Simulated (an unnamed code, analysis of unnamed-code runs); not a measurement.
## Charge state 0 of V_Cl in AlClO (Pmmn)

How does the lattice of AlClO (Pmmn) respond to V_Cl at charge 0, and which states lie at the filling edge? The model is a cell of 48 host atoms with 1 Cl taken out.

Method: plane-wave PAW DFT, PBEsol; relaxation and single points of a defect supercell, in the unnamed code.

### 1. The structure

The cell holds 47 atoms: 16 Al, 15 Cl and 16 O. Cell: a = 9.610 Å, b = 9.610 Å, c = 8.287 Å, α = 90.0°, β = 90.0°, γ = 81.6°. It derives from AlClO (space group Pmmn). Nearest the centre at fractional (0.500, 0.500, 0.698): Al14 at 2.30 Å, Al25 at 2.30 Å, O46 at 2.89 Å, Cl18 at 3.14 Å, Cl30 at 3.14 Å, O33 at 3.20 Å, O44 at 3.20 Å, O22 at 3.20 Å.

Structure file:

```xyz
47
Lattice="6.2777 7.2757 0.0000 -6.2777 7.2757 0.0000 0.0000 0.0000 8.2875" Properties=species:S:1:pos:R:3 pbc="T T T"
Al   -1.5694    3.6379    7.4646
Al    1.5694    3.6379    7.4646
Al    0.0000    1.8189    0.8229
Al    0.0000    5.4568    0.8229
Cl    0.0000    0.0000    5.7877
Cl    0.0000    3.6379    5.7877
Cl   -1.5694    1.8189    2.4998
Cl    1.5694    1.8189    2.4998
O    -1.5694    1.8189    7.8999
O     1.5694    1.8189    7.8999
O     0.0000    0.0000    0.3876
O     0.0000    3.6379    0.3876
Al   -4.7083    7.2757    7.4646
Al   -1.5694    7.2757    7.4646
Al   -3.1389    5.4568    0.8229
Al   -3.1389    9.0947    0.8229
Cl   -3.1389    3.6379    5.7877
Cl   -3.1389    7.2757    5.7877
Cl   -4.7083    5.4568    2.4998
Cl   -1.5694    5.4568    2.4998
O    -4.7083    5.4568    7.8999
O    -1.5694    5.4568    7.8999
O    -3.1389    3.6379    0.3876
O    -3.1389    7.2757    0.3876
Al    1.5694    7.2757    7.4646
Al    4.7083    7.2757    7.4646
Al    3.1389    5.4568    0.8229
Al    3.1389    9.0947    0.8229
Cl    3.1389    3.6379    5.7877
Cl    3.1389    7.2757    5.7877
Cl    1.5694    5.4568    2.4998
Cl    4.7083    5.4568    2.4998
O     1.5694    5.4568    7.8999
O     4.7083    5.4568    7.8999
O     3.1389    3.6379    0.3876
O     3.1389    7.2757    0.3876
Al   -1.5694   10.9136    7.4646
Al    1.5694   10.9136    7.4646
Al    0.0000    9.0947    0.8229
Al    0.0000   12.7325    0.8229
Cl    0.0000   10.9136    5.7877
Cl   -1.5694    9.0947    2.4998
Cl    1.5694    9.0947    2.4998
O    -1.5694    9.0947    7.8999
O     1.5694    9.0947    7.8999
O     0.0000    7.2757    0.3876
O     0.0000   10.9136    0.3876
```

Known beforehand: the electronic dielectric constant, (3.43, 2.94, 3.12), and the static one, (9.45, 5.08, 4.65), computed on the host (DFPT, PBEsol, on the LDA cell), and a cell off the functional's own equilibrium shifts the ionic part.

The cell's shortest repeat is 8.3 Å.

The run is spin-polarised, with the moment locked to 1 μB.

### 2. Geometry, PBEsol

Random displacements of about 0.08 Å break the site symmetry at the start, so that the relaxation can reach a distorted minimum if there is one. Forces are taken at the zone centre alone. The electron count is odd, so at least one spin is unpaired; this run locks the moment at 1 μB.

q0_M1.relax_smeared/input.yaml

```yaml
crystal:
  lattice:
    - [3.13885122, 3.63786706, 0.0]
    - [-3.13885122, 3.63786706, 0.0]
    - [0.0, 0.0, 8.28747699]
  atoms:
    - { symbol: Al, position: [0.25, 0.75, 0.90070797] }
    - { symbol: Al, position: [0.75, 0.25, 0.90070797] }
    - { symbol: Al, position: [0.25, 0.25, 0.09929203] }
    - { symbol: Al, position: [0.75, 0.75, 0.09929203] }
    - { symbol: Cl, position: [0.0, 0.0, 0.69836152] }
    - { symbol: Cl, position: [0.5, 0.5, 0.69836152] }
    - { symbol: Cl, position: [0.0, 0.5, 0.30163848] }
    - { symbol: Cl, position: [0.5, 0.0, 0.30163848] }
    - { symbol: O, position: [0.0, 0.5, 0.95323127] }
    - { symbol: O, position: [0.5, 0.0, 0.95323127] }
    - { symbol: O, position: [0.0, 0.0, 0.04676873] }
    - { symbol: O, position: [0.5, 0.5, 0.04676873] }
  supercell: [2, 2, 1]
  defects: [{ vacancy: 40 }]
basis:
  ecutwfc: 420
  xc_grid: 2
hamiltonian:
  xc: pbesol
kpoints:
  mp_grid: { grid: [1, 1, 1] }
magnetization:
  spin_polarized: true
  initial_magnetization: 1
  spin_locking: { lock_magnetization: hard }
scf:
  occupations: { method: fermi_dirac, width: 0.01 }
  max_iter: 100
output:
  forces: true
  charged_corrections: { epsilon: [3.43, 2.94, 3.12], static_epsilon: [9.45, 5.08, 4.65] }
relax:
  f_tol: 0.01
  max_steps: 80
  random_displacement: { amplitude: 0.08, seed: 7 }
checkpoint:
  write: "../q0_M1.relax_smeared.run"
  compress: false
  write_wavefunctions: true
  write_every: 100000
```

Command:

```bash
> dft run input.yaml --threads 4 --pin off --max-ram 7536MiB --backend cpu --events-out ev --progress --plain --runs-dir out
```

Numbers of over 12 decimals in the logs are rounded to 6 here.

What it wrote:

```text
[... repeated set-up lines and file paths are left out, and long positions are rounded to six places ...]
Engine: dft, x86_64-unknown-linux-gnu
Pseudopotentials: kind: paw
Pseudopotential: Al, paw, valence charge 3, recommended cutoff 420 eV (normal), Al.paw
Pseudopotential: Cl, paw, valence charge 7, recommended cutoff 420 eV (normal), Cl.paw
Pseudopotential: O, paw, valence charge 6, recommended cutoff 420 eV (normal), O.paw
Functional definition: PBEsol
  exchange = pbesol_x
  correlation = pbesol_c
Crystal: 47 atoms, lattice volume = 757.059 Å³
Basis set: ecut = 420 eV, 14763 PW (Γ), exchange–correlation on 144×144×120 points (8 copies of the dense FFT grid, shifted against one another)
Bands: 172, of which v1, the nominal top of the filled ones, is band 125 counted from 1 (124 counted from 0)
Symmetry: 1 space group operations
k-points: 1
Non-local potential: Al, projectors of the file, l = 0: 2, l = 1: 2, l = 2: 1
Non-local potential: Cl, projectors of the file, l = 0: 2, l = 1: 2, l = 2: 2
Non-local potential: O, projectors of the file, l = 0: 2, l = 1: 2, l = 2: 1
PAW form: soft (Blöchl's): semilocal exchange-correlation on the pseudo side does not see the compensation charge
PAW frozen core: Al, regenerated for the run's functional, and the local potential with it (the file was generated under x = pbe(κ = 0.804, μ = 0.219515), c = pbe(β = 0.066725))
PAW frozen core: Cl, regenerated for the run's functional, and the local potential with it (the file was generated under x = pbe(κ = 0.804, μ = 0.219515), c = pbe(β = 0.066725))
PAW frozen core: O, regenerated for the run's functional, and the local potential with it (the file was generated under x = pbe(κ = 0.804, μ = 0.219515), c = pbe(β = 0.066725))
PAW one-centre angular grid: Al, 110 points (default); XC on 64 Gauss nodes
PAW one-centre angular grid: Cl, 110 points (default); XC on 64 Gauss nodes
PAW one-centre angular grid: O, 110 points (default); XC on 64 Gauss nodes
Initial density: superposition of atomic densities (chi_scale 0.1, normalization cell, long waves kept (reshape's long-wave potential 0.19 eV rms))
Starting moments: Σ|m| = 1 μB on 47 of 47 sites
Initial wavefunctions: pseudopotential atomic-orbital guess
Functional: x = pbesol(κ = 0.804, μ = 0.123457), c = pbesol(β = 0.046)
SCF iter   1: F=—  HF=-33362.063915 eV  |F-HF|=—  |Δ(HF+E_count)|=         —  Δρ=3.81e-2 (↑3.72e-2 ↓3.81e-2)  dr2=5.58e1  dr2_m=7.51e-2  M=1.000 μB ∫|m|=1.006 μB  β_m=0.30  ethr=3.10e-3  ⟨swp⟩=7.0  Hψ=1664  notcnv=0  defer=42
preconditioner: auto → Resta (q_TF=auto, 2.267 Å⁻¹)  ε∞=3.2  [insulator: Δε(μ)=1.756 eV  Ē_g=13.307 eV  σ=0.010 eV  W_gap=1.00  n_scr=148 (ndim 8)  ℏωp=19.9 eV  f_vac=0.096  D(μ)=0.00/eV (n_scr^D=0)  ε∞_Penn≈3.2]
spin=Collinear: Resta preconditioning applied to the charge; magnetization (m = ρ↑ − ρ↓) channel mixes plain (no charge-response kernel on spin).
SCF iter   2: F=—  HF=-33350.236916 eV  |F-HF|=—  |Δ(HF+E_count)|=    1.18e1  Δρ=1.75e-2 (↑1.69e-2 ↓1.75e-2)  dr2=1.27e1  dr2_m=4.29e-2  M=1.000 μB ∫|m|=1.010 μB  β_m=0.41  ethr=3.10e-3  ⟨swp⟩=3.0  Hψ=662  notcnv=0  defer=84
SCF iter   3: F=—  HF=-33347.063517 eV  |F-HF|=—  |Δ(HF+E_count)|=    3.17e0  Δρ=8.29e-3 (↑8.25e-3 ↓8.29e-3)  dr2=1.43e0  dr2_m=9.47e-3  M=1.000 μB ∫|m|=1.021 μB  β_m=0.62  ethr=3.10e-3  ⟨swp⟩=3.0  Hψ=590  notcnv=0  defer=84
SCF iter   4: F=—  HF=-33346.757095 eV  |F-HF|=—  |Δ(HF+E_count)|=   3.06e-1  Δρ=1.47e-3 (↑1.47e-3 ↓1.42e-3)  dr2=4.29e-2  dr2_m=1.56e-4  M=1.000 μB ∫|m|=1.034 μB  β_m=0.69  ethr=5.73e-4  ⟨swp⟩=3.0  Hψ=469  notcnv=0  defer=84
SCF iter   5: F=—  HF=-33346.767580 eV  |F-HF|=—  |Δ(HF+E_count)|=   1.05e-2  Δρ=3.94e-4 (↑3.86e-4 ↓3.94e-4)  dr2=3.84e-3  dr2_m=1.80e-5  M=1.000 μB ∫|m|=1.035 μB  β_m=0.75  ethr=1.72e-5  ⟨swp⟩=3.0  Hψ=648  notcnv=0  defer=84
SCF iter   6: F=—  HF=-33346.772027 eV  |F-HF|=—  |Δ(HF+E_count)|=   4.45e-3  Δρ=2.25e-4 (↑2.25e-4 ↓2.24e-4)  dr2=1.21e-3  dr2_m=4.07e-6  M=1.000 μB ∫|m|=1.035 μB  β_m=0.73  ethr=1.54e-6  ⟨swp⟩=3.0  Hψ=525  notcnv=0  defer=84
SCF iter   7: F=—  HF=-33346.773499 eV  |F-HF|=—  |Δ(HF+E_count)|=   1.47e-3  Δρ=7.35e-5 (↑7.35e-5 ↓7.18e-5)  dr2=1.65e-4  dr2_m=4.08e-7  M=1.000 μB ∫|m|=1.034 μB  β_m=0.73  ethr=4.86e-7  ⟨swp⟩=2.5  Hψ=518  notcnv=0  defer=84
SCF iter   8: F=—  HF=-33346.773579 eV  |F-HF|=—  |Δ(HF+E_count)|=   8.03e-5  Δρ=1.77e-5 (↑1.77e-5 ↓1.74e-5)  dr2=1.28e-5  dr2_m=3.87e-8  M=1.000 μB ∫|m|=1.034 μB  β_m=0.83  ethr=6.61e-8  ⟨swp⟩=3.0  Hψ=494  notcnv=0  defer=84
SCF iter   9: F=—  HF=-33346.773598 eV  |F-HF|=—  |Δ(HF+E_count)|=   1.94e-5  Δρ=1.43e-5 (↑1.43e-5 ↓1.42e-5)  dr2=4.75e-6  dr2_m=5.98e-9  M=1.000 μB ∫|m|=1.034 μB  β_m=0.70  ethr=1.00e-9  ⟨swp⟩=5.0  Hψ=1135  notcnv=0
SCF iter  10: F=-33346.773598 eV  HF=-33346.773598 eV  |F-HF|=2.11e-7  |Δ(HF+E_count)|=   1.99e-7  Δρ=2.96e-6 (↑2.96e-6 ↓2.92e-6)  dr2=2.45e-7  dr2_m=3.25e-9  M=1.000 μB ∫|m|=1.034 μB  ethr=1.00e-9  ⟨swp⟩=4.0  Hψ=1014  notcnv=0
SCF 1 converged in 10 iterations: F = -33346.773598 eV  dr2 = 2.45e-7
  greatest PAW one-centre occupation: 0.911 electrons in one spin orbital (limit 2), on the Cl atom at site 29 (counted from 0), in its partial waves of l = 0
relax step   1: F+E_penalty+E_count = -33346.77359823 eV  Δ(F+E_penalty+E_count) = +0.000e0 eV  max|allowed force component| = 2.308e0 eV/Å  Δτ_max = 0.0000 Å  (10 SCF iters, dr2 threshold 2.50e-6 eV, accepted)
[... the SCF cycles and remarks between the steps are left out from here to the last step ...]
relax step   2: F+E_penalty+E_count = -33348.04598022 eV  Δ(F+E_penalty+E_count) = -1.272e0 eV  max|allowed force component| = 1.434e0 eV/Å  Δτ_max = 0.1343 Å  (6 SCF iters, dr2 threshold 1.00e-4 eV, accepted)
relax step   3: F+E_penalty+E_count = -33348.69580856 eV  Δ(F+E_penalty+E_count) = -6.498e-1 eV  max|allowed force component| = 2.007e-1 eV/Å  Δτ_max = 0.0878 Å  (6 SCF iters, dr2 threshold 1.00e-4 eV, accepted)
relax step   4: F+E_penalty+E_count = -33348.72661613 eV  Δ(F+E_penalty+E_count) = -3.081e-2 eV  max|allowed force component| = 3.072e-2 eV/Å  Δτ_max = 0.0423 Å  (7 SCF iters, dr2 threshold 2.52e-6 eV, accepted)
relax step   5: F+E_penalty+E_count = -33348.72723161 eV  Δ(F+E_penalty+E_count) = -6.155e-4 eV  max|allowed force component| = 1.168e-2 eV/Å  Δτ_max = 0.0066 Å  (6 SCF iters, accepted)
SCF iter   1: F=—  HF=-33348.726369 eV  |F-HF|=—  |Δ(HF+E_count)|=         —  Δρ=2.28e-5 (↑2.24e-5 ↓2.28e-5)  dr2=1.60e-5  dr2_m=1.67e-7  M=1.000 μB ∫|m|=1.034 μB  β_m=0.30  ethr=7.80e-8  ⟨swp⟩=4.0  Hψ=819  notcnv=0  defer=85
SCF iter   2: F=—  HF=-33348.727267 eV  |F-HF|=—  |Δ(HF+E_count)|=   8.98e-4  Δρ=1.61e-5 (↑1.60e-5 ↓1.61e-5)  dr2=8.26e-6  dr2_m=1.01e-7  M=1.000 μB ∫|m|=1.034 μB  β_m=0.65  ethr=6.41e-9  ⟨swp⟩=1.5  Hψ=397  notcnv=0  defer=85
SCF iter   3: F=—  HF=-33348.727265 eV  |F-HF|=—  |Δ(HF+E_count)|=   2.34e-6  Δρ=3.37e-6 (↑3.33e-6 ↓3.37e-6)  dr2=3.87e-7  dr2_m=2.16e-9  M=1.000 μB ∫|m|=1.034 μB  β_m=0.66  ethr=3.32e-9  ⟨swp⟩=2.0  Hψ=467  notcnv=0  defer=85
SCF iter   4: F=-33348.727265 eV  HF=-33348.727265 eV  |F-HF|=4.17e-8  |Δ(HF+E_count)|=   7.54e-8  Δρ=1.61e-6 (↑1.61e-6 ↓1.58e-6)  dr2=8.79e-8  dr2_m=2.03e-10  M=1.000 μB ∫|m|=1.034 μB  ethr=4.02e-11  ⟨swp⟩=4.0  Hψ=1033  notcnv=0
SCF 6 converged in 4 iterations: F = -33348.727265 eV  dr2 = 8.79e-8
relax step   6: F+E_penalty+E_count = -33348.72726493 eV  Δ(F+E_penalty+E_count) = -3.331e-5 eV  max|allowed force component| = 2.214e-3 eV/Å  Δτ_max = 0.0017 Å  (4 SCF iters, accepted)
NSCF: frozen V_eff on 1 k-points
the band table was solved once a step of the walk had ended and its energy, with any forces and stress, was formed, with the checks that follow a solve (1917 applications of the Hamiltonian). They found nothing against the state; [...]
SCF converged after 4 iterations
Magnetization: 1.0000 μB (125.0000 up, 124.0000 down)
Absolute magnetization: 1.0377 μB (∫|ρ↑−ρ↓|, with the PAW one-centre terms)
Spin contamination: 0.0018 ħ² per cell (⟨S²⟩ above its minimum at these occupations)
Per-site moments (μB) at R_I (Å): [(0.000324681, 0.771447), (0.000324669, 0.771440), (9.578348909605848e-5, 0.765880), [... 44 left out ...]
Free energy (F): -33348.727265 eV
Harris-Foulkes:  -33348.727265 eV  (|F-HF|=4.17e-8)
Internal energy: -33348.727265 eV  (E = F + TS)
E sigma→0 (E₀):  -33348.727265 eV
Fermi energy:    6.562735 (↑ 7.298333, ↓ 5.023805) eV
--- Per-component energies (eV) ---
  E_band       = -742.562663
  E_kinetic    = 5686.729177
  E_local      = -16302.836826  (includes V_loc(G=0)·N_el)
  E_nonlocal   = 1351.100305
  E_hartree    = 6470.828180
  E_xc         = -3415.459411
  E_vxc        = -3823.709874  (∫ρ·V_xc dr)
  E_paw        = -19345.917948  (= ΣΔE_a)
  E_vpaw       = -595.537066  (= ΣTr[D̂ρ^β])
  E_aug_tail   = 0.041205  (compensation charges beyond the density's cutoff)
  E_ewald      = -7795.259260
  E_core_change = 2.047313  (= ΣΔE_core)
  E_smearing   = -0.000000  (= −TS)
  E_closure    = -0.000000  (closes the sum)
  Σ components = -33348.727265   (vs F -33348.727265, Δ=0.00e0)
--- Forces (eV/Å), atoms counted from 1 ---
  atom   1  Al     0.00030652    -0.00016142     0.00008864
  atom   2  Al     0.00008939    -0.00017883     0.00003361
  [... 3 atoms left out ...]
  atom   6  Cl     0.00028956     0.00029973     0.00012677
  [... 7 atoms left out ...]
  atom  14  Al    -0.00111504    -0.00010297     0.00154355
  [... 3 atoms left out ...]
  atom  18  Cl     0.00102988     0.00002310    -0.00013417
  [... 3 atoms left out ...]
  atom  22  O      0.00024685     0.00065132    -0.00016544
  [... 2 atoms left out ...]
  atom  25  Al     0.00138152    -0.00001691     0.00210980
  [... 4 atoms left out ...]
  atom  30  Cl    -0.00130931     0.00000601     0.00015382
  [... 2 atoms left out ...]
  atom  33  O     -0.00008215     0.00079612    -0.00044342
  [... 10 atoms left out ...]
  atom  44  O      0.00033451    -0.00047396     0.00001272
  atom  45  O      0.00000448    -0.00078106    -0.00049352
  atom  46  O      0.00011125     0.00004587    -0.00221287
  [... 1 atom left out ...]
  max |Σ_I F_I| component: 3.69e-5 eV/Å
--- Band table (eV) ---
  k-point 0 ↑: bands = ["-16.1708", "-15.4408", "-15.4317", "-15.4300", [... 164 left out ...] "12.9669", "12.9753", "13.1122", "13.1291"]
  k-point 0 ↓: bands = ["-16.1583", "-15.4357", "-15.4244", "-15.4046", [... 164 left out ...] "12.9775", "13.0417", "13.1646", "13.2291"]
--- Relaxed structure (6 steps of the walk, 6 accepted, 0 SCFs on fresh bases) ---
  F+E_penalty+E_count = -33348.72726493 eV   max|allowed force component| = 2.214e-3 eV/Å
  atoms:
    - { symbol: Al, position: [0.124519, 0.373531, 0.899761] }
    - { symbol: Al, position: [0.374379, 0.123671, 0.899759] }
    [... 3 atoms left out ...]
    - { symbol: Cl, position: [0.252415, 0.251571, 0.696943] }
    [... 7 atoms left out ...]
    - { symbol: Al, position: [0.379800, 0.618517, 0.903888] }
    [... 3 atoms left out ...]
    - { symbol: Cl, position: [0.259125, 0.739189, 0.695765] }
    [... 3 atoms left out ...]
    - { symbol: O, position: [0.250853, 0.496451, 0.954837] }
    [... 2 atoms left out ...]
    - { symbol: Al, position: [0.619361, 0.378957, 0.903863] }
    [... 4 atoms left out ...]
    - { symbol: Cl, position: [0.740050, 0.258267, 0.695748] }
    [... 2 atoms left out ...]
    - { symbol: O, position: [0.497302, 0.250004, 0.954835] }
    [... 10 atoms left out ...]
    - { symbol: O, position: [0.501865, 0.747464, 0.954835] }
    - { symbol: O, position: [0.748313, 0.501017, 0.954837] }
    - { symbol: O, position: [0.499582, 0.498734, 0.057174] }
    [... 1 atom left out ...]
```

The job ended after 19 s (4 threads of Intel Xeon Platinum 8488C (Sapphire Rapids), shared host; peak memory 1.2 GiB).

The steps of the relaxation:

| step | energy less that of the first step (eV) | largest force component (eV/Å) |
| --- | --- | --- |
| 1 | 0.0000 | 2.3080 |
| 2 | -1.2724 | 1.4344 |
| 3 | -1.9222 | 0.2007 |
| 4 | -1.9530 | 0.0307 |
| 5 | -1.9536 | 0.0117 |
| 6 | -1.9537 | 0.0022 |

The atoms that moved most (Å, from the sites as typed, ahead of the random displacement, the mean shift of all atoms taken out):

| atom | dx | dy | dz | length |
| --- | --- | --- | --- | --- |
| Cl18 | 0.120 | 0.000 | -0.015 | 0.121 |
| Cl30 | -0.120 | 0.000 | -0.016 | 0.121 |
| O46 | 0.000 | 0.000 | 0.092 | 0.092 |
| Al25 | -0.066 | 0.000 | 0.032 | 0.073 |
| Al14 | 0.065 | 0.000 | 0.032 | 0.073 |
| Al39 | 0.000 | 0.027 | 0.034 | 0.043 |
| Al4 | 0.000 | -0.027 | 0.034 | 0.043 |
| Cl6 | 0.000 | 0.041 | -0.006 | 0.042 |

The largest force component ends at 0.0022 eV/Å, within the tolerance of 0.01 eV/Å. The energy fell by 1.95 eV, counted from the randomly displaced start.

Neighbours of the ideal centre at the end:

| atom | distance (Å) |
| --- | --- |
| Al14 | 2.269 |
| Al25 | 2.276 |
| O46 | 2.974 |
| Cl18 | 3.014 |
| Cl30 | 3.025 |
| O44 | 3.192 |
| O45 | 3.197 |
| O22 | 3.206 |
| O33 | 3.211 |

[end of part 1 of 2]

[Logs are printed without paths, hosts, clocks, repeated set-up lines and the standing remarks that a program may print on its own settings, such as how far it seeks lower states.]

[Hosts, paths, dates, database ids (printed as entryN), source tags and the programs' standing remarks are cut or masked in the printed files.]

[A defect's name tells the site on which it was built; relaxed atoms can leave that site.]

[For some hosts the program warned that the k-mesh of the response run may be too coarse for force constants and the static dielectric constant; such warnings are not shown here.]
